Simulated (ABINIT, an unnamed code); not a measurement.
# Excitons of Ca2Ge (Fm-3m): kernels and approximations, part 3 of 3

Aim: the absorption spectrum of Ca2Ge (Fm-3m) with electron-hole interaction, and what each part of the kernel does.

ABINIT 10.8.3.22 (patched build) and the unnamed code; LDA and many-body steps on it, plane waves. Known limits of the many-body steps: not at the basis limit; exchange with frozen shells missing; mesh may overstate the screening; no spin-orbit coupling; coarse k mesh; bindings not settled in the k mesh.

So far. Step 13 (Empty states on the mesh, 4×4×4 mesh, 32 bands): On this mesh the gap is 0.642 eV.

### 14. Denser, shifted k mesh (4×4×4)

This step: Bethe-Salpeter equation on LDA with a scissors shift, plane waves, norm-conserving pseudopotentials.

Input file run.abi:

```
acell 3*1.0 Angstrom
rprim 
  -0.000000000000 3.593705330000 3.593705330000
  3.593705330000 -0.000000000000 3.593705330000
  3.593705330000 3.593705330000 -0.000000000000
ntypat 2
znucl 20 32
natom 3
typat 1 1 2
xred 
  0.750000000000 0.750000000000 0.750000000000
  0.250000000000 0.250000000000 0.250000000000
  0.000000000000 0.000000000000 0.000000000000
pp_dirpath "pseudos"
pseudos "Ca.upf, Ge.upf"
ecut 35
ngkpt 4 4 4
nshiftk 1
shiftk 0.11 0.21 0.31
kptopt 3
chksymbreak 0
istwfk *1
occopt 1
irdwfk 1
optdriver 99
bs_calctype 1
mbpt_sciss 0.603 eV
bs_loband 15
nband 27
bs_exchange_term 1
bs_coulomb_term 21
bs_coupling 0
bs_algorithm 2
bs_freq_mesh 0 7 0.05 eV
zcut 0.15 eV
ecuteps 3
ecutwfn 17.5
inclvkb 2
mdf_epsinf 12.68
irdden 1
bs_haydock_niter 300
bs_haydock_tol -0.02 0
indata_prefix "in"
outdata_prefix "out"
tmpdata_prefix "tmp"
```

On the command line:

```bash
$ abinit run.abi > log
```

Numbers of over 12 decimals in the logs are rounded to 6 here.

The log of the run:

```text
.Version 10.8.3.22 of ABINIT. v10.8.2 released Aug 2026.

 Symmetries : space group Fm -3 m (#225); Bravais cF (face-center cubic)
[... echo of the input left out ...]
== DATASET  1 ==================================================================
-   mpi_nproc: 1, omp_nthreads: -1 (-1 if OMP is not activated)

--- !DatasetInfo
iteration_state: {dtset: 1, }
dimensions: {natom: 3, nkpt: 64, mband: 27, nsppol: 1, nspinor: 1, nspden: 1, mpw: 2203, }
cutoff_energies: {ecut:  17.5, pawecutdg:  -1.0, }
[...]
0.0500  15.9378   0.1429  12.0140   0.0338  12.3600   0.0436
   0.1000  15.9995   0.2919  12.0304   0.0679  12.3809   0.0878
[...]
0.4000  17.3739   1.9447  12.3759   0.3051  12.8295   0.4137
   0.4500  17.7583   2.5975  12.4807   0.3557  12.9688   0.4898

== END DATASET(S) ==============================================================
================================================================================

 -outvars: echo values of variables after computation  --------
           etotal      0.0000000000E+00
            nband          27
             nkpt          64
          spgroup         225
 [... the other variables as echoed above ...]

 Calculation completed.
```

This step gave:

```yaml
direct_gap_of_the_transition_levels: 1.250 eV
transitions_in_the_window: 1920
coulomb_term_of_one_mesh_cell: 0.1781 eV
```

The ε₂ has structure finer than the step of the table below, so its rows give means over 0.25 eV, whole bins alone (the curve runs from 0 to 6.95 eV). Peaks (eV: height): BSE 2.200: 11.5, 3.150: 17.9, 4.650: 11.5; no electron-hole interaction 2.350: 12.8, 3.300: 18.1, 4.800: 11.0; Kohn-Sham, no shift 1.750: 12.8, 2.700: 18.1, 4.150: 11.0.

Mean over the three Cartesian directions of q; broadening 0.15 eV; transition window only. Limits: finite bands, cutoff and mesh; exchange with frozen shells missing; no spin-orbit coupling; exciton not shown settled in the k mesh. ε₂ against photon energy; means over each step:

| photon energy (eV) | BSE | no electron-hole interaction | Kohn-Sham, no shift |
| --- | --- | --- | --- |
| 0.25 | 0.229 | 0.174 | 0.884 |
| 0.50 | 0.576 | 0.408 | 3.64 |
| 0.75 | 1.46 | 0.852 | 6.18 |
| 1.00 | 4.89 | 2.30 | 6.54 |
| 1.25 | 5.83 | 6.21 | 8.48 |
| 1.50 | 6.81 | 5.82 | 9.58 |
| 1.75 | 7.93 | 8.14 | 12.0 |
| 2.00 | 9.05 | 9.11 | 9.71 |
| 2.25 | 10.5 | 11.2 | 11.8 |
| 2.50 | 7.51 | 11.0 | 15.2 |
| 2.75 | 9.45 | 10.2 | 17.0 |
| 3.00 | 14.9 | 14.0 | 14.4 |
| 3.25 | 15.8 | 17.1 | 9.68 |
| 3.50 | 13.0 | 15.4 | 6.89 |
| 3.75 | 9.05 | 12.0 | 7.21 |
| 4.00 | 7.30 | 7.58 | 9.40 |
| 4.25 | 7.86 | 6.87 | 9.91 |
| 4.50 | 10.3 | 8.30 | 6.62 |
| 4.75 | 10.3 | 10.5 | 4.77 |
| 5.00 | 8.15 | 7.82 | 4.75 |
| 5.25 | 6.32 | 5.41 | 5.08 |
| 5.50 | 6.66 | 4.53 | 4.06 |
| 5.75 | 6.50 | 5.15 | 3.39 |
| 6.00 | 5.13 | 4.53 | 2.69 |
| 6.25 | 4.09 | 3.60 | 1.68 |
| 6.50 | 2.72 | 3.07 | 1.01 |
| 6.75 | 1.61 | 2.07 | 0.655 |

### 15. Negative scissors

run.abi: that of step 14 with these lines changed.

```diff
@@ -16,6 +16,6 @@
 ecut 35
-ngkpt 4 4 4
+ngkpt 2 2 2
 nshiftk 1
-shiftk 0.11 0.21 0.31
-kptopt 3
+shiftk 0 0 0
+kptopt 1
 chksymbreak 0
@@ -26,18 +26,15 @@
 bs_calctype 1
-mbpt_sciss 0.603 eV
+mbpt_sciss -3.0 eV
 bs_loband 15
-nband 27
+nband 20
 bs_exchange_term 1
-bs_coulomb_term 21
+bs_coulomb_term 11
 bs_coupling 0
-bs_algorithm 2
-bs_freq_mesh 0 7 0.05 eV
+bs_algorithm 1
+bs_freq_mesh 0 1 0.05 eV
 zcut 0.15 eV
-ecuteps 3
+ecuteps 3.6
 ecutwfn 17.5
 inclvkb 2
-mdf_epsinf 12.68
-irdden 1
-bs_haydock_niter 300
-bs_haydock_tol -0.02 0
+irdscr 1
 indata_prefix "in"
```

On the command line:

```bash
$ abinit run.abi > log
```

The log of the run:

```text
.Version 10.8.3.22 of ABINIT. v10.8.2 released Aug 2026.

 Symmetries : space group Fm -3 m (#225); Bravais cF (face-center cubic)
================================================================================
 Values of the parameters that define the memory need of the present run
     intxc =       0    ionmov =       0      iscf =       7    lmnmax =       6
     lnmax =       6     mgfft =      40  mpssoang =       3    mqgrid =    3001
     natom =       3  nloc_mem =       1    nspden =       1   nspinor =       1
    nsppol =       1      nsym =      48    n1xccc =    2501    ntypat =       2
    occopt =       1   xclevel =       1
-    mband =          20        mffmem =           1         mkmem =           3
       mpw =        2200          nfft =       64000          nkpt =           3
================================================================================
  Rough estimation (10% accuracy) of disk space for files :
================================================================================

--------------------------------------------------------------------------------
------------- Echo of variables that govern the present computation ------------
--------------------------------------------------------------------------------
 -outvars: echo values of preprocessed input variables --------
            acell      1.8897261259E+00  1.8897261259E+00  1.8897261259E+00 Bohr

     bs_algorithm           1
     bs_freq_mesh      0.00000000E+00  3.67493222E-02  1.83746611E-03 Hartree
        bs_loband          15
      chksymbreak           0
             ecut      1.75000000E+01 Hartree
          ecuteps      3.60000000E+00 Hartree
          ecutwfn      1.75000000E+01 Hartree
-          fftalg         112
           irdscr           1
[...]
Calculating epsilon_Macro(q-->0,w), along the following directions:
 q = (  1.248047  0.000000  0.000000) [r.l.u.]
 q = (  0.000000  1.248047  0.000000) [r.l.u.]
 q = (  0.000000  0.000000  1.248047) [r.l.u.]
 q = ( -0.000000  1.080840  1.080840) [r.l.u.]
 q = (  1.080840  0.000000  1.080840) [r.l.u.]
 q = (  1.080840  1.080840  0.000000) [r.l.u.]
 Number of electrons calculated from density =   33.8139; Expected =   34.0000
 average of density, n =  0.053981
 r_s =    1.6414
 omega_plasma =   22.4118 [eV]

. Writing resonant excitonic Hamiltonian on file out_BSR; file size=   0.00 [Gb].
 Direct diagonalization of the resonant excitonic Hamiltonian, Matrix size= 72
. Using LAPACK sequential version.
 Excitonic eigenvalues in eV up to n=   32
   0.05086   0.10106   0.16070   0.32601   0.35941   0.36755   0.38831   0.39749
   0.40422   0.41593   0.43755   0.44246   0.46048   0.46991   0.48068   0.48888
   0.49531   0.50684   0.51293   0.52529   0.53814   0.54928   0.55774   0.56505
   0.57369   0.59697   0.61312   0.63428   0.64004   0.65852   0.66237   0.67882

 First excitonic eigenvalue=    0.05 [eV]
 Last  excitonic eigenvalue=    2.57 [eV]

 GW  direct gap       0.00  0.00 [eV]
 EXC direct gap       0.05  0.00 [eV]
 EXC binding energy  -0.05  0.00 [eV]

 Excitonic eigenvalues up to the GW energy gap [eV]

 Macroscopic dielectric function:
 omega [eV] <KS_RPA_nlf>  <GW_RPA_nlf>  <BSE>
   0.0000  77.3475   0.0000 -67.7297   0.0000  57.1020   0.0000
   0.0500  77.6566   2.5582 -68.0089  -2.8779  56.6899   3.2373
   0.1000  78.5926   5.3191 -68.8364  -6.0721  55.6219   6.0000
[...]
0.4000  93.4015  50.1509 -56.0670 -54.8606  49.0752  20.0394
   0.4500  88.7526  70.3412 -39.3449 -57.4342  45.8564  21.6252

 Writing KS-RPA macroscopic dielectric function without local fields to file: out_RPA_NLF_MDF
 Writing GW-RPA macroscopic dielectric function without local fields to file: out_GW_NLF_MDF
 Writing EXC Macroscopic dielectric function to file: out_EXC_MDF

--- !ERROR
message: |
    The integral of the imaginary of dielectric function is negative !!!

--- from the log ---
The integral of the imaginary of dielectric function is negative !!!
```

The run stopped with an error.

The program's words: The integral of the imaginary of dielectric function is negative !!!

The fault put into this input: negative scissors.

### 16. The runs together

| run | mesh | transitions | broadening (eV) | direct gap (eV) | lowest state (eV) | binding (eV) | mesh cell's term (eV) | tallest peak (eV) | height |
| --- | --- | --- | --- | --- | --- | --- | --- | --- | --- |
| excitons | 2×2×2 | 216 | 0.15 | 1.151 | 1.113 | 0.038 | 0.071 | 1.20 | 104 |
| triplet (no exchange term) | 2×2×2 | 96 | 0.15 | 1.151 | 1.074 | 0.077 | 0.071 | - | - |
| beyond Tamm-Dancoff | 2×2×2 | 96 | 0.15 | 1.151 | 1.120 | 0.031 | 0.071 | 1.20 | 95.1 |
| RPA with local fields (no direct term) | 2×2×2 | 216 | 0.15 | 1.151 | - | - | - | 1.20 | 87.5 |
| model screening | 2×2×2 | 216 | 0.15 | 1.151 | - | - | 0.356 | 0.95 | 98.7 |
| denser, shifted k mesh (4×4×4) | 4×4×4 | 1920 | 0.15 | 1.250 | - | - | 0.178 | 3.15 | 17.9 |
| denser, shifted k mesh (4×4×4) | 4×4×4 | 1920 | 0.15 | 1.250 | - | - | 0.178 | 3.15 | 17.9 |

### 17. Summary of results

- excitons: lowest state 1.113 eV (not settled in the k mesh)
- triplet (no exchange term): lowest state 1.074 eV (not settled in the k mesh)
- beyond Tamm-Dancoff: lowest state 1.120 eV (not settled in the k mesh)
- RPA with local fields (no direct term): tallest peak 1.2 eV
- model screening: tallest peak 0.9 eV
- denser, shifted k mesh (4×4×4): tallest peak 3.1 eV
- denser, shifted k mesh (4×4×4): tallest peak 3.1 eV

In words: On the 2×2×2 mesh the lowest exciton lies at 1.113 eV, 0.038 eV below the direct gap; one cell of the mesh carries a screened Coulomb term of 0.07 eV, so this binding is not shown settled. That state is dark or weak; the first strong one lies at 1.182 eV. Bindings below are those of the lowest state. Triplet (no exchange term), against «excitons (2×2×2)»: the lowest state moves by −0.039 eV (keys changed: nband, bs_exchange_term and bs_freq_mesh). Triplets are dark. Beyond Tamm-Dancoff, against «excitons (2×2×2)»: the lowest state moves by +0.007 eV (keys changed: nband, bs_coupling and bs_freq_mesh). RPA with local fields (no direct term), against «excitons (2×2×2)»: the tallest peak stays (keys changed: bs_coulomb_term, bs_algorithm, bs_haydock_niter and bs_haydock_tol). Model screening, against «excitons (2×2×2)»: the tallest peak goes from 1.20 eV to 0.95 eV (keys changed: bs_coulomb_term, bs_algorithm, irdscr, mdf_epsinf, irdden, bs_haydock_niter and bs_haydock_tol). Denser, shifted k mesh (4×4×4), against «model screening (2×2×2)»: the tallest peak goes from 0.95 eV to 3.15 eV (keys changed: ngkpt, shiftk, kptopt, nband, ecuteps and the band window). Denser, shifted k mesh (4×4×4), against «denser, shifted k mesh (4×4×4)»: the tallest peak stays. For «beyond Tamm-Dancoff» the program prints the energy to 0.01 eV alone, so further digits and smaller shifts mean nothing. A rigid shift treats all transitions alike. In the G0W0 table the openings from the upper filled bands to the empty bands at the same k run from +0.30 to +1.19 eV (median +1.19), where the shift is +0.60 eV, so peaks stand off by such differences. Lines within a few meV of each other can be one level split by numerical noise, or distinct levels. Screening is static and electronic alone, and only transitions inside the band window count. The 2×2×2 mesh is coarse for this cell, which bears on the long-range parts of exchange and screening. The norm-conserving file of at least one element keeps a d shell over frozen s and p shells of the same row. Exchange with those shells is missing from the self-energy, an error of 0.3 to 0.9 eV in cases checked, whose sign depends on which edge lies on those atoms. The many-body steps are scalar-relativistic: spin-orbit coupling is not in them.

[Paths, hosts, dates, memory and timing lines, banners, echoed tables and standing remarks are left out of the program output.]

[Logs are printed without paths, hosts, clocks, repeated set-up lines and the standing remarks that a program may print on its own settings, such as how far it seeks lower states.]

[Runs of the session that timed out or met a known fault of the program may be left out.]

[Hosts, paths, dates, database ids (printed as entryN), source tags and the programs' standing remarks are cut or masked in the printed files.]

[G0W0 gaps are taken among the corrected bands and points alone; a level outside them can change the order at an edge.]

[Where the unnamed code stands beside ABINIT at settings called matched, ABINIT's density can come from a denser mesh and the files from another edition; pairs whose starting gaps differed by over 0.03 eV were left out, so agreement reads better than it is.]
